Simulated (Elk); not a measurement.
# Does KFeF3 carry moments in Elk?, part 2 of 2

Aim: find out whether KFeF3 carries moments when they start parallel, and what they gain.

Elk 11.2.3 (patched build); PBEsol; all-electron APW+lo, Dirac cores, scalar-relativistic bands.

So far. Step 2 (Run 1 (ferro +)): After 18 cycles the largest moment stands at 3.60 μB.

## 3. Start 2: no spin polarisation

This run holds no moments, which gives a state to set the others against.

The input, elk.in:

```
tasks
  0

xctype
  22

rgkmax
  7.0

nempty
  14

swidth
  0.002

epsengy
  1e-05

maxscl
  100

lmaxi
  2

sppath
  './'

avec
  7.78529368823 0.00000000000 0.00000000000
  0.00000000000 7.78529368823 0.00000000000
  0.00000000000 0.00000000000 7.78529368823

atoms
  3
  'K.in'
  1
  0.5000000000 0.5000000000 0.5000000000   0.000000 0.000000 0.000000
  'Fe.in'
  1
  0.0000000000 0.0000000000 0.0000000000   0.000000 0.000000 0.000000
  'F.in'
  3
  0.5000000000 0.0000000000 0.0000000000   0.000000 0.000000 0.000000
  0.0000000000 0.5000000000 0.0000000000   0.000000 0.000000 0.000000
  0.0000000000 0.0000000000 0.5000000000   0.000000 0.000000 0.000000

ngridk
  6 6 6
```

On the command line:

```bash
> OMP_NUM_THREADS=2 elk
```

Numbers of over 12 decimals in the logs are rounded to 6 here.

The program printed:

```text
┌─────────────────────────┐
│ Elk code version 11.2.3 │
└─────────────────────────┘

All units are atomic (Hartree, Bohr, etc.)

┌─────────────────────────────────────────────────┐
│ Ground-state run starting from atomic densities │
└─────────────────────────────────────────────────┘

Lattice vectors :
   7.785293688       0.000000000       0.000000000
   0.000000000       7.785293688       0.000000000
   0.000000000       0.000000000       7.785293688

Species : 1 (K)
 parameters loaded from : K.in
 name : potassium
 nuclear charge    :   -19.00000000
 electronic charge :    19.00000000
 atomic mass :    71271.84090
 muffin-tin radius :    2.400000000
 number of radial points in muffin-tin :    993
 inner part over the whole radius :   0.9891652203E-02
 number on inner part of muffin-tin    :    697
 approximate nuclear radius :   0.6514746337E-04
 number of mesh points to nuclear radius :    319
 atomic positions (lattice), magnetic fields (Cartesian) :
  1 :   0.00000000  0.00000000  0.00000000    0.00000000  0.00000000  0.00000000

Species : 2 (Fe)
 parameters loaded from : Fe.in
 name : iron
 nuclear charge    :   -26.00000000
 electronic charge :    26.00000000
 atomic mass :    101799.2075
 muffin-tin radius :    2.095989188
 number of radial points in muffin-tin :    993
 inner part over the whole radius :   0.9983427369E-02
 number on inner part of muffin-tin    :    698
 approximate nuclear radius :   0.7160107270E-04
 number of mesh points to nuclear radius :    334
 atomic positions (lattice), magnetic fields (Cartesian) :
  1 :   0.50000000  0.50000000  0.50000000    0.00000000  0.00000000  0.00000000

Species : 3 (F)
 parameters loaded from : F.in
 name : fluorine
 nuclear charge    :   -9.000000000
 electronic charge :    9.000000000
 atomic mass :    34631.97045
 muffin-tin radius :    1.746657656
 number of radial points in muffin-tin :    593
 inner part over the whole radius :   0.9869192373E-02
 number on inner part of muffin-tin    :    408
 approximate nuclear radius :   0.5278478738E-04
 number of mesh points to nuclear radius :    176
 atomic positions (lattice), magnetic fields (Cartesian) :
  1 :   0.00000000  0.50000000  0.50000000    0.00000000  0.00000000  0.00000000
  2 :   0.50000000  0.00000000  0.50000000    0.00000000  0.00000000  0.00000000
  3 :   0.50000000  0.50000000  0.00000000    0.00000000  0.00000000  0.00000000

Total number of atoms per unit cell :    5
Total muffin-tin volume :    163.4391198
 ratio of muffin-tin to unit cell volume :   0.3463626182

Spin treatment :
 spin-unpolarised

Number of Bravais lattice symmetries :   48
Number of crystal symmetries         :   48
Crystal has inversion symmetry
Real symmetric eigensolver will be used

k-point grid :      6     6     6
k-point offset :    0.000000000       0.000000000       0.000000000
k-point set is reduced with full crystal symmetry group
Total number of k-points :       20

Muffin-tin radius times maximum |G+k| :    7.000000000
 using average radius
Maximum |G+k| for APW functions       :    3.594919479
Maximum (1/2)|G+k|²                   :    6.461723028
Maximum |G| for potential and density :    12.00000000
Constant for pseudocharge density :    7
 order of it for each species :   14  14  14
 order of it for pair densities of each species (exact exchange by exxq0 0: 14) :   14  11   7
Radial integration step length :    1

G-vector grid sizes :     30    30    30
Number of G-vectors :    13805

Maximum angular momentum used for
 APW functions            :    8
 outer part of muffin-tin :    6
 inner part of muffin-tin :    2

Number of empty states         :     70
Total number of valence states :     94
Total number of core states    :     26

Third-order local-orbitals added for an l without core states : T
Total number of local-orbitals :     64

Exchange-correlation functional :     22     0     0
 PBEsol, Phys. Rev. Lett. 100, 136406 (2008)
 gradient requirement :    1
 generalised gradient approximation (GGA)

Smearing type :    3
 Fermi-Dirac
Smearing width :   0.2000000000E-02
Effective electronic temperature (K) :    631.5500496

Mixing type :    3
 Broyden mixing, J. Phys. A: Math. Gen. 17, L317 (1984)

Kohn-Sham potential initialised from atomic data

┌──────────────────────────────┐
│ Self-consistent loop started │
└──────────────────────────────┘

┌─────────────────┐
│ Loop number : 1 │
└─────────────────┘

Energies :
 Fermi                       :    -0.66916105348343E-02
 sum of occupied eigenvalues :     -1245.2761364338
 electron kinetic            :      2194.6208642543
 core electron kinetic       :      1941.2650770073
 Coulomb                     :     -4248.9916061715
 Coulomb potential           :     -3275.5939075453
 nuclear-nuclear             :     -349.34553676043
 electron-nuclear            :     -4533.8656617831
 Hartree                     :      634.21959237207
 Madelung                    :     -2611.1946523988
 xc potential                :     -164.30309314280
 exchange                    :     -114.66676859752
 correlation                 :     -3.335964
 electron entropic           :    -0.26415282864099E-02
 total energy                :     -2172.3761157729

Density of states at Fermi energy :    201.6816173
 (states/Hartree/unit cell)

Estimated indirect band gap :   0.1208515126E-02
 from k-point 5 to k-point 10
Estimated direct band gap   :   0.2651887246E-02
 at k-point 19

Charges :
 core                        :    26.00000000
 valence                     :    46.00000000
 interstitial                :    4.337481079
 muffin-tins (core leakage)
  species : 1 (K)
   atom 1                    :    17.52074542     ( -0.9979586579E-07)
  species : 2 (Fe)
   atom 1                    :    24.04506996     ( -0.2180356997E-06)
  species : 3 (F)
   atom 1                    :    8.698901179     ( -0.2837794053E-06)
   atom 2                    :    8.698901179     ( -0.2837794053E-06)
   atom 3                    :    8.698901179     ( -0.2837794053E-06)
 total in muffin-tins        :    67.66251892
 total calculated charge     :    71.99965418
 total charge                :    72.00000000
 error                       :   0.3458190223E-03

[... earlier loops left out ...]

┌──────────────────┐
│ Loop number : 18 │
└──────────────────┘

Energies :
 Fermi                       :     0.123064
 sum of occupied eigenvalues :     -1236.5174765762
 electron kinetic            :      2192.1211869230
 core electron kinetic       :      1941.2438691078
 Coulomb                     :     -4246.3873898221
 Coulomb potential           :     -3274.9601313579
 nuclear-nuclear             :     -349.34553676043
 electron-nuclear            :     -4529.2085453484
 Hartree                     :      632.16669228670
 Madelung                    :     -2608.9073241432
 xc potential                :     -153.67853214129
 exchange                    :     -114.25492122694
 correlation                 :     -3.337860
 electron entropic           :    -0.31549529571283E-02
 total energy                :     -2171.8621394352

Density of states at Fermi energy :    242.3460930
 (states/Hartree/unit cell)

Estimated indirect band gap :   0.8904173053E-04
 from k-point 18 to k-point 9
Estimated direct band gap   :   0.5794706803E-03
 at k-point 18

Charges :
 core                        :    26.00000000
 valence                     :    46.00000000
 interstitial                :    4.640311775
 muffin-tins (core leakage)
  species : 1 (K)
   atom 1                    :    17.59020523     ( -0.1004415768E-06)
  species : 2 (Fe)
   atom 1                    :    24.14878727     ( -0.2180360035E-06)
  species : 3 (F)
   atom 1                    :    8.540231906     ( -0.2837601141E-06)
   atom 2                    :    8.540231906     ( -0.2837601141E-06)
   atom 3                    :    8.540231906     ( -0.2837601141E-06)
 total in muffin-tins        :    67.35968823
 total calculated charge     :    71.99967446
 total charge                :    72.00000000
 error                       :   0.3255396093E-03

┌──────────────────────────────┐
│ Self-consistent loop stopped │
└──────────────────────────────┘

Wrote STATE.OUT
```

The job ended after 27 s (2 threads of Arm Neoverse V1, shared host; peak memory 0.11 GiB).

This step gave:

- density of states at the Fermi level: 8.906 states/eV/cell
- final state: non-magnetic (no spin polarisation)

It lies 1709 meV a seeded atom over the first start.

## 4. An attempt with other settings

An input with a fault is tried, to see how the program answers.

The input, elk.in:

```
tasks
  0

xctype
  22

rgkmax
  7.0

nempty
  14

swidth
  0.002

reducebf
  0.6

epsengy
  1e-05

maxscl
  60

lmaxi
  2

spinpol
  .true.

spinsprl
  .true.

vqlss
  0.5 0.5

sppath
  './'

avec
  7.78529368823 0.00000000000 0.00000000000
  0.00000000000 7.78529368823 0.00000000000
  0.00000000000 0.00000000000 7.78529368823

atoms
  3
  'K.in'
  1
  0.5000000000 0.5000000000 0.5000000000   0.000000 0.000000 0.000000
  'Fe.in'
  1
  0.0000000000 0.0000000000 0.0000000000   0.000000 0.000000 -0.600000
  'F.in'
  3
  0.5000000000 0.0000000000 0.0000000000   0.000000 0.000000 0.000000
  0.0000000000 0.5000000000 0.0000000000   0.000000 0.000000 0.000000
  0.0000000000 0.0000000000 0.5000000000   0.000000 0.000000 0.000000

ngridk
  6 6 6
```

On the command line:

```bash
> OMP_NUM_THREADS=2 elk
```

The program printed:

```text
Fortran runtime error: End of file

	at <dir>
	at <dir>

┌─────────────────────────────────┐
│ Elk code version 11.2.3 started │
└─────────────────────────────────┘
```

Run time: 0.07 s. Hardware: 2 threads; peak memory 0.05 GiB.

The input was rejected at the start.

The fault put into the input: a spiral wavevector with two numbers.

vqlss takes three components.

## 5. Energies of the orders

These are free energies at a smearing of 0.0544 eV, so its entropy term is in the differences. They are divided by the number of seeded atoms, so that cells of unlike size compare.

Orders:

```
               start    final state  typed order kept  energy over the lowest (meV a seeded atom)  largest sphere moment (μB)  net moment (μB a primitive cell)  DOS at the Fermi level (states/eV a primitive cell)  mesh matched  CPU time (s)
             ferro +  ferromagnetic               yes                                           0                       3.595                                 4                                                4.058           yes         365.8
no spin polarisation   non-magnetic                 -                                        1709                           0                                 0                                                8.906           yes         51.79
```

## 6. Outcome

```json
{
  "lower run": "with moments",
  "largest site moment": "3.60 μB",
  "energy gained by spin polarisation": "1709 meV a seeded atom"
}
```

What this shows: The crystal holds moments, up to 3.60 μB, and gains 1709 meV a seeded atom by them. No antiferromagnetic order was tried, so the session says nothing on how the moments order. With a GGA and lmaxo under 10 this build's totals carry angular errors that reach some ten meV an atom in oxides, so smaller differences are in doubt.

[Logs and program files are shortened in this print: banners, set-up blocks, solver, clock and traceback lines can be left out without a mark of their own.]

[Logs are printed without paths, hosts, clocks, repeated set-up lines and the standing remarks that a program may print on its own settings, such as how far it seeks lower states.]

[Hosts, paths, dates, database ids (printed as entryN), source tags and the programs' standing remarks are cut or masked in the printed files.]

[Where a cell is said to come from a database of computed structures, the database is the Materials Project.]
